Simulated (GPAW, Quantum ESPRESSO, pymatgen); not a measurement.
**How much do settings move the PBEsol cell of FeSe2 (Ferroselite)?**

A determination of FeSe2 (Ferroselite) (doi:10.3390/cryst8070289, 2018; from the Crystallography Open Database) has the symmetry Pnnm by its coordinates and, in the standard setting, a = 4.8040 Å, b = 5.7810 Å, c = 3.5817 Å; the temperature isn't stated. Of 2 other database entries left by a screen for date, conditions and known doubts (one for each paper, copies merged, outliers from papers on other subjects dropped), 2 agree within 0.3 % on the edges; their volumes differ by 0.0 to +0.2 %. The paper may order the axes otherwise. The calculations give a static lattice, without the thermal and zero-point expansion that the measured cell holds, so a cell somewhat smaller than measured can be the better one. Before PBEsol is judged against this, how far do numerical settings move its result?

Main program and level: Quantum ESPRESSO 7.5; plane-wave DFT, scalar-relativistic, without spin-orbit coupling; levels PBEsol and LDA, program as each step says.

### Step 1. The structure

Symmetry: Pnnm, No. 58, orthorhombic system. The conventional cell has a = 4.804 Å, b = 5.781 Å, c = 3.582 Å, α = 90.00°, β = 90.00°, γ = 90.00°. Fe has 6 Se at 2.37 to 2.38 Å nearest. Nearest to Se lie 3 Fe at 2.37 to 2.38 Å and 1 Se at 2.55 Å. Farther neighbours and most contacts between anions are not listed.

### Step 2. PBEsol, the base run (Quantum ESPRESSO, GBRV 1.5 ultrasoft)

The work starts with PBEsol at the base settings of this series. The cutoff is 544 eV.

pw.in

```
&control
  calculation = 'vc-relax'
  pseudo_dir = './'
  outdir = './tmp'
  disk_io = 'none'
  tstress = .true.
  tprnfor = .true.
  forc_conv_thr = 3.89e-04
  etot_conv_thr = 1.0e-4
  nstep = 60
/
&system
  ibrav = 0
  nat = 6
  ntyp = 2
  ecutwfc = 40
  ecutrho = 240
  occupations = 'smearing'
  smearing = 'fd'
  degauss = 0.00367
  nspin = 2
  starting_magnetization(1) = 0.60
/
&electrons
  conv_thr = 3.0e-08
  mixing_beta = 0.4
  electron_maxstep = 120
/
&ions
/
&cell
  press_conv_thr = 0.15
/
ATOMIC_SPECIES
  Fe 55.845 fe_pbesol_v1.5.uspp.F.UPF
  Se 78.971 se_pbesol_v1.uspp.F.UPF
CELL_PARAMETERS angstrom
  4.80400000 0.00000000 0.00000000
  0.00000000 5.78100000 0.00000000
  0.00000000 0.00000000 3.58170000
ATOMIC_POSITIONS crystal
  Fe 0.00000000 0.00000000 0.00000000
  Fe 0.50000000 0.50000000 0.50000000
  Se 0.21350000 0.36920000 0.00000000
  Se 0.78650000 0.63080000 0.00000000
  Se 0.71350000 0.13080000 0.50000000
  Se 0.28650000 0.86920000 0.50000000
K_POINTS automatic
  6 5 8 0 0 0
```

Launch:

```
OMP_NUM_THREADS=1 mpirun -n 8 pw.x -nk 8 -in pw.in > pw.x.log
```

Log:

```text
Program PWSCF v.7.5 starts

     This program is part of the open-source Quantum ESPRESSO suite
     for quantum simulation of materials; please cite
         "P. Giannozzi et al., J. Phys.:Condens. Matter 21 395502 (2009);
         "P. Giannozzi et al., J. Phys.:Condens. Matter 29 465901 (2017);
         "P. Giannozzi et al., J. Chem. Phys. 152 154105 (2020);
          URL
     in publications or presentations arising from this work. More details at

     Parallel version (MPI & OpenMP), running on       8 processor cores
     Number of MPI processes:                 8
     Threads/MPI process:                     1

     MPI processes distributed on     1 nodes
     139572 MiB available memory on the printing compute node when the environment starts

     Current dimensions of program PWSCF are:
     Max number of different atomic species (ntypx) = 10
     Max number of k-points (npk) =  40000
     Max angular momentum in pseudopotentials (lmaxx) =  4
     Message from routine setup:
     using ibrav=0 with symmetry is DISCOURAGED, use correct ibrav instead

     K-points division:     npool     =       8
     Subspace diagonalization in iterative solution of the eigenvalue problem:
     a serial algorithm will be used

     G-vector sticks info
     --------------------
     sticks:   dense  smooth     PW     G-vecs:    dense   smooth      PW
     Sum        1893    1263    385                42117    22961    3835

     Using Slab Decomposition

     bravais-lattice index     =            0
     lattice parameter (alat)  =       9.0782  a.u.
     unit-cell volume          =     671.2616 (a.u.)^3
     number of atoms/cell      =            6
     number of atomic types    =            2
     number of electrons       =        56.00
     number of Kohn-Sham states=           34
     kinetic-energy cutoff     =      40.0000  Ry
     charge density cutoff     =     240.0000  Ry
     scf convergence threshold =      3.0E-08
     mixing beta               =       0.4000
     number of iterations used =            8  plain     mixing
     energy convergence thresh.=      1.0E-04
     force convergence thresh. =      3.9E-04
     press convergence thresh. =      1.5E-01
     Exchange-correlation= SLA  PW   PSX  PSC
                           (   1   4  10   8   0   0   0)
     nstep                     =           60

     celldm(1)=   9.078244  celldm(2)=   0.000000  celldm(3)=   0.000000
     celldm(4)=   0.000000  celldm(5)=   0.000000  celldm(6)=   0.000000

     crystal axes: (cart. coord. in units of alat)
               a(1) = (   1.000000   0.000000   0.000000 )
               a(2) = (   0.000000   1.203372   0.000000 )
               a(3) = (   0.000000   0.000000   0.745566 )

     reciprocal axes: (cart. coord. in units 2 pi/alat)
               b(1) = (  1.000000  0.000000  0.000000 )
               b(2) = (  0.000000  0.830998  0.000000 )
               b(3) = (  0.000000  0.000000  1.341263 )

     PseudoPot. # 1 for Fe read from file:
     ./fe_pbesol_v1.5.uspp.F.UPF
     Pseudo is Ultrasoft + core correction, Zval = 16.0
     Generated by new atomic code, or converted to UPF format
     Using radial grid of  861 points,  6 beta functions with:
                l(1) =   0
                l(2) =   0
                l(3) =   1
                l(4) =   1
                l(5) =   2
                l(6) =   2
     Q(r) pseudized with  8 coefficients,  rinner =    1.000   1.000   1.000
                                                       1.000   1.000

     PseudoPot. # 2 for Se read from file:
     ./se_pbesol_v1.uspp.F.UPF
     Pseudo is Ultrasoft + core correction, Zval =  6.0
     Generated by new atomic code, or converted to UPF format
     Using radial grid of  877 points,  6 beta functions with:
                l(1) =   0
                l(2) =   0
                l(3) =   1
                l(4) =   1
[...]
Q(r) pseudized with  8 coefficients,  rinner =    1.300   1.300   1.300
                                                       1.300   1.300

     atomic species   valence    mass     pseudopotential
     Fe               16.00    55.84500     Fe( 1.00)
     Se                6.00    78.97100     Se( 1.00)

     Starting magnetic structure
     atomic species   magnetization
     Fe              0.600
     Se              0.000

      8 Sym. Ops., with inversion, found ( 4 have fractional translation)

   Cartesian axes

     site n.     atom                  positions (alat units)
         1        Fe     tau(   1) = (   0.0000000   0.0000000   0.0000000  )
         2        Fe     tau(   2) = (   0.5000000   0.6016861   0.3727831  )
         3        Se     tau(   3) = (   0.2135000   0.4442850   0.0000000  )
         4        Se     tau(   4) = (   0.7865000   0.7590872   0.0000000  )
         5        Se     tau(   5) = (   0.7135000   0.1574011   0.3727831  )
         6        Se     tau(   6) = (   0.2865000   1.0459711   0.3727831  )

     number of k points=    60  Fermi-Dirac smearing, width (Ry)=  0.0037
     [... k-point list left out ...]

     Dense  grid:    42117 G-vectors     FFT dimensions: (  48,  54,  36)

     Smooth grid:    22961 G-vectors     FFT dimensions: (  40,  48,  30)

[...]
l(2) =   0
                l(3) =   1
                l(4) =   1
                l(5) =   2
                l(6) =   2
     Q(r) pseudized with  8 coefficients,  rinner =    1.300   1.300   1.300
                                                       1.300   1.300

     atomic species   valence    mass     pseudopotential
     Fe               16.00    55.84500     Fe( 1.00)
     Se                6.00    78.97100     Se( 1.00)

     Starting magnetic structure
     atomic species   magnetization
     Fe             -0.000
     Se              0.000

      8 Sym. Ops., with inversion, found ( 4 have fractional translation)

   Cartesian axes

     site n.     atom                  positions (alat units)
         1        Fe     tau(   1) = (   0.0000000   0.0000000   0.0000000  )
         2        Fe     tau(   2) = (   0.4912545   0.5918570   0.3689505  )
         3        Se     tau(   3) = (   0.2149189   0.4340544  -0.0000000  )
         4        Se     tau(   4) = (   0.7675901   0.7496596  -0.0000000  )
         5        Se     tau(   5) = (   0.7061734   0.1578026   0.3689505  )
         6        Se     tau(   6) = (   0.2763356   1.0259114   0.3689505  )

     number of k points=    60  Fermi-Dirac smearing, width (Ry)=  0.0037
     [... k-point list left out ...]

     Dense  grid:    40395 G-vectors     FFT dimensions: (  48,  54,  36)

     Smooth grid:    21951 G-vectors     FFT dimensions: (  36,  48,  30)

     Estimated max dynamical RAM per process >      89.23 MB

     Estimated total dynamical RAM >     575.78 MB

     Check: negative core charge=   -0.000009
     Generating pointlists ...

     Initial potential from superposition of free atoms

     starting charge      53.9997, renormalised to      56.0000
     Starting wfcs are   42 randomized atomic wfcs

[...]
per-process dynamical memory:    65.1 Mb

     Self-consistent Calculation

[...]
total energy              =    -673.81270452 Ry
[...]
iteration #  9     ecut=    40.00 Ry     beta= 0.40
     Davidson diagonalization with overlap
     ethr =  2.10E-09,  avg # of iterations =  6.3

     total cpu time spent up to now is      282.1 secs

     total energy              =    -673.81270586 Ry
     estimated scf accuracy    <       0.00000002 Ry

     total magnetization       =    -0.00 Bohr mag/cell
     absolute magnetization    =     0.00 Bohr mag/cell

     iteration # 10     ecut=    40.00 Ry     beta= 0.40
     Davidson diagonalization with overlap
     ethr =  3.24E-11,  avg # of iterations =  8.0

     total cpu time spent up to now is      287.4 secs

     total energy              =    -673.81270589 Ry
     estimated scf accuracy    <       0.00000010 Ry

     total magnetization       =    -0.00 Bohr mag/cell
     absolute magnetization    =     0.00 Bohr mag/cell

     iteration # 11     ecut=    40.00 Ry     beta= 0.40
     Davidson diagonalization with overlap
     ethr =  3.24E-11,  avg # of iterations =  3.6

     total cpu time spent up to now is      290.0 secs

     total energy              =    -673.81270591 Ry
     estimated scf accuracy    <          3.8E-09 Ry

     total magnetization       =    -0.00 Bohr mag/cell
     absolute magnetization    =     0.00 Bohr mag/cell

     iteration # 12     ecut=    40.00 Ry     beta= 0.40
     Davidson diagonalization with overlap
     ethr =  6.77E-12,  avg # of iterations =  1.3

     total cpu time spent up to now is      291.7 secs

     total energy              =    -673.81270591 Ry
     estimated scf accuracy    <          7.7E-10 Ry

     total magnetization       =    -0.00 Bohr mag/cell
     absolute magnetization    =     0.00 Bohr mag/cell

     iteration # 13     ecut=    40.00 Ry     beta= 0.40
     Davidson diagonalization with overlap
     ethr =  1.37E-12,  avg # of iterations =  4.3

     Magnetic moment per site  (integrated on atomic sphere of radius R)
[...]
atom   2 (R=0.200)  charge= 14.2432  magn= -0.0000
     atom   3 (R=0.200)  charge=  3.2466  magn=  0.0000
     atom   4 (R=0.200)  charge=  3.2466  magn=  0.0000
     atom   5 (R=0.200)  charge=  3.2466  magn=  0.0000
     atom   6 (R=0.200)  charge=  3.2466  magn=  0.0000

     total cpu time spent up to now is      294.2 secs

     End of self-consistent calculation
     [... eigenvalues left out ...]
     the Fermi energy is    12.0262 ev

!    total energy              =    -673.81270591 Ry
     estimated scf accuracy    <          7.5E-11 Ry
     smearing contrib. (-TS)   =      -0.00004300 Ry
     internal energy E=F+TS    =    -673.81266291 Ry

     The total energy is F=E-TS. E is the sum of the following terms:
     one-electron contribution =    -364.16797383 Ry
     hartree contribution      =     210.69424340 Ry
     xc contribution           =    -175.86505411 Ry
     ewald contribution        =    -344.47387837 Ry

     total magnetization       =    -0.00 Bohr mag/cell
     absolute magnetization    =     0.00 Bohr mag/cell

     convergence has been achieved in  13 iterations

     Forces acting on atoms (cartesian axes, Ry/au):

[...]
atom    2 type  1   force =     0.00000000    0.00000000   -0.00000000
     atom    3 type  2   force =    -0.00002626    0.00006875   -0.00000000
     atom    4 type  2   force =     0.00002626   -0.00006875   -0.00000000
     atom    5 type  2   force =    -0.00002626   -0.00006875    0.00000000
     atom    6 type  2   force =     0.00002626    0.00006875    0.00000000

     Total force =     0.000147     Total SCF correction =     0.000001

     Computing stress (Cartesian axis) and pressure

          total   stress  (Ry/bohr**3)                   (kbar)     P=        0.28
   0.00000155   0.00000000   0.00000000            0.23        0.00        0.00
   0.00000000   0.00000190   0.00000000            0.00        0.28        0.00
   0.00000000   0.00000000   0.00000224            0.00        0.00        0.33

     Message from routine punch:
     Nothing written, as per user request (disk_io='none')

     [... timings left out ...]
=------------------------------------------------------------------------------=
   JOB DONE.
=------------------------------------------------------------------------------=
```

It took 4.9 min on 8 MPI ranks of Arm Neoverse V2, shared host; peak memory 0.95 GiB.

Step by step:

| step | energy less that of the first step (eV) | largest force (eV/Å) | volume (Å³) |
| --- | --- | --- | --- |
| 1 | 0.0000 | 0.3442 | 99.47 |
| 2 | -0.0796 | 0.2464 | 96.61 |
| 3 | -0.0961 | 0.1351 | 94.82 |
| 4 | -0.0980 | 0.1015 | 94.90 |
| 5 | -0.0999 | 0.0538 | 95.04 |
| 6 | -0.1008 | 0.0037 | 95.14 |
| 7 | -0.1008 | 0.0037 | 95.15 |
| 8 | -0.1008 | 0.0020 | 95.15 |
| 9 | -0.1008 | 0.0020 | 95.15 |
| 10 | -0.0986 | 0.0019 | 95.15 |

| conventional cell, symmetrised | before | after | change |
| --- | --- | --- | --- |
| a (Å) | 4.804 | 4.720 | -1.7 % |
| b (Å) | 5.781 | 5.687 | -1.6 % |
| c (Å) | 3.582 | 3.545 | -1.0 % |
| volume (Å³/atom) | 16.58 | 15.86 | -4.3 % |

The atoms that moved most (Å, as changes of fractional coordinates times the final cell):

| atom | dx | dy | dz | length |
| --- | --- | --- | --- | --- |
| Se3 | 0.025 | -0.014 | 0.000 | 0.029 |
| Se6 | -0.025 | -0.014 | 0.000 | 0.029 |
| Se5 | 0.025 | 0.014 | 0.000 | 0.029 |
| Se4 | -0.025 | 0.014 | 0.000 | 0.029 |

Final coordinates:

```xyz
6
Lattice="4.7200 0.0000 0.0000 0.0000 5.6866 0.0000 0.0000 0.0000 3.5449" Properties=species:S:1:pos:R:3 pbc="T T T"
Fe    0.0000    0.0000    0.0000
Fe    2.3600    2.8433    1.7724
Se    1.0325    2.0852    0.0000
Se    3.6875    3.6014    0.0000
Se    3.3925    0.7581    1.7724
Se    1.3275    4.9285    1.7724
```

Quantum ESPRESSO ends a cell relaxation with one calculation on a basis chosen anew, whose energy isn't comparable with those of the walk. The program keeps the symmetry of the start, so no distortion to lower symmetry was tested.

Conventional cell: a = 4.7200 Å (-1.75 %), b = 5.6866 Å (-1.63 %), c = 3.5449 Å (-1.03 %); volume 15.858 Å³ an atom; the starting moments died out.

PBEsol: volume error -4.3 %.

### Step 3. PBEsol, k-mesh 3×2×4

This run takes the base input with another k-mesh, to see whether the cell has converged in Brillouin-zone sampling.

Edit pw.in of step 2 so:

```diff
@@ -48,2 +48,2 @@
 K_POINTS automatic
-  6 5 8 0 0 0
+  3 2 4 0 0 0
```

Log:

```text
[banner, memory and clock lines left out]
Program PWSCF v.7.5 starts

          URL

     Message from routine setup:
     using ibrav=0 with symmetry is DISCOURAGED, use correct ibrav instead

     G-vector sticks info

     bravais-lattice index     =            0
     lattice parameter (alat)  =       9.0782  a.u.
     unit-cell volume          =     671.2616 (a.u.)^3
     number of atoms/cell      =            6
[...]
Computing stress (Cartesian axis) and pressure

          total   stress  (Ry/bohr**3)                   (kbar)     P=        0.39
[...]
0.00000000   0.00000271   0.00000000            0.00        0.40        0.00
   0.00000000   0.00000000   0.00000217            0.00        0.00        0.32

     Message from routine punch:
     Nothing written, as per user request (disk_io='none')

     [... timings left out ...]
[key lines of the parts left out:]
!    total energy              =    -673.81148414 Ry
total magnetization       =    -0.00 Bohr mag/cell
the Fermi energy is    12.0145 ev
convergence has been achieved in  11 iterations
```

The job ended after 90 s (8 MPI ranks; peak memory 0.82 GiB; 12 min of CPU time).

Conventional cell: a = 4.7209 Å (-1.73 %), b = 5.6872 Å (-1.62 %), c = 3.5454 Å (-1.01 %); volume 15.865 Å³ an atom; the starting moments died out.

PBEsol, k-mesh 3×2×4: volume error -4.3 %, against -4.3 % for PBEsol; the edges move by 0.02 % at most.

### Step 4. PBEsol, k-mesh 4×4×6

This run takes the base input with another k-mesh, to see whether the cell has converged in Brillouin-zone sampling.

Edit pw.in of step 3 so:

```diff
@@ -48,2 +48,2 @@
 K_POINTS automatic
-  3 2 4 0 0 0
+  4 4 6 0 0 0
```

Log:

```text
[banner, memory and clock lines left out]
Program PWSCF v.7.5 starts

          URL

     Message from routine setup:
     using ibrav=0 with symmetry is DISCOURAGED, use correct ibrav instead

     G-vector sticks info

     bravais-lattice index     =            0
     lattice parameter (alat)  =       9.0782  a.u.
     unit-cell volume          =     671.2616 (a.u.)^3
     number of atoms/cell      =            6
[...]
Computing stress (Cartesian axis) and pressure

          total   stress  (Ry/bohr**3)                   (kbar)     P=        0.35
[...]
0.00000000   0.00000222   0.00000000            0.00        0.33        0.00
   0.00000000   0.00000000   0.00000184            0.00        0.00        0.27

     Message from routine punch:
     Nothing written, as per user request (disk_io='none')

     [... timings left out ...]
[key lines of the parts left out:]
!    total energy              =    -673.81265293 Ry
total magnetization       =     0.00 Bohr mag/cell
the Fermi energy is    12.0060 ev
convergence has been achieved in  13 iterations
```

Elapsed: 3.4 min, on 8 MPI ranks; peak memory 0.9 GiB.

Conventional cell: a = 4.7183 Å (-1.78 %), b = 5.6867 Å (-1.63 %), c = 3.5457 Å (-1.00 %); volume 15.856 Å³ an atom; the starting moments died out.

PBEsol, k-mesh 4×4×6: volume error -4.4 %, against -4.3 % for PBEsol; the edges move by 0.04 % at most.

### Step 5. PBEsol, cutoff 408 eV

This run takes the base input with another plane-wave cutoff, for wavefunctions and density alike. Stress converges more slowly with the basis than energy does, so cells feel a low cutoff first.

Edit pw.in of step 4 so:

```diff
@@ -15,4 +15,4 @@
   ntyp = 2
-  ecutwfc = 40
-  ecutrho = 240
+  ecutwfc = 30
+  ecutrho = 180
   occupations = 'smearing'
@@ -48,2 +48,2 @@
 K_POINTS automatic
-  4 4 6 0 0 0
+  6 5 8 0 0 0
```

Log:

```text
[banner, memory and clock lines left out]
Program PWSCF v.7.5 starts

          URL

     Message from routine setup:
     using ibrav=0 with symmetry is DISCOURAGED, use correct ibrav instead

     G-vector sticks info

     bravais-lattice index     =            0
     lattice parameter (alat)  =       9.0782  a.u.
     unit-cell volume          =     671.2616 (a.u.)^3
     number of atoms/cell      =            6
[...]
Computing stress (Cartesian axis) and pressure

          total   stress  (Ry/bohr**3)                   (kbar)     P=      -42.19
[...]
0.00000000  -0.00028897   0.00000000            0.00      -42.51        0.00
   0.00000000   0.00000000  -0.00027720            0.00        0.00      -40.78

     Message from routine punch:
     Nothing written, as per user request (disk_io='none')

     [... timings left out ...]
[key lines of the parts left out:]
!    total energy              =    -673.77167453 Ry
total magnetization       =    -0.00 Bohr mag/cell
the Fermi energy is    12.5937 ev
convergence has been achieved in  12 iterations
```

The job ended after 2.6 min (8 MPI ranks; peak memory 0.74 GiB; 21 min of CPU time).

Conventional cell: a = 4.6740 Å (-2.71 %), b = 5.6364 Å (-2.50 %), c = 3.5056 Å (-2.12 %); volume 15.392 Å³ an atom; the starting moments died out.

PBEsol, cutoff 408 eV: volume error -7.2 %, against -4.3 % for PBEsol; the final pressure is -4.22 GPa.

The run started with spin, lost its moment and ended off zero pressure; the cause wasn't traced, so it is left out of the comparison.

(Part 1 of 2 ends here.)

[Logs are printed without paths, hosts, clocks, repeated set-up lines and the standing remarks that a program may print on its own settings, such as how far it seeks lower states.]

[Hosts, paths, dates, database ids (printed as entryN), source tags and the programs' standing remarks are cut or masked in the printed files.]

[Quantum ESPRESSO's closing line is left out.]
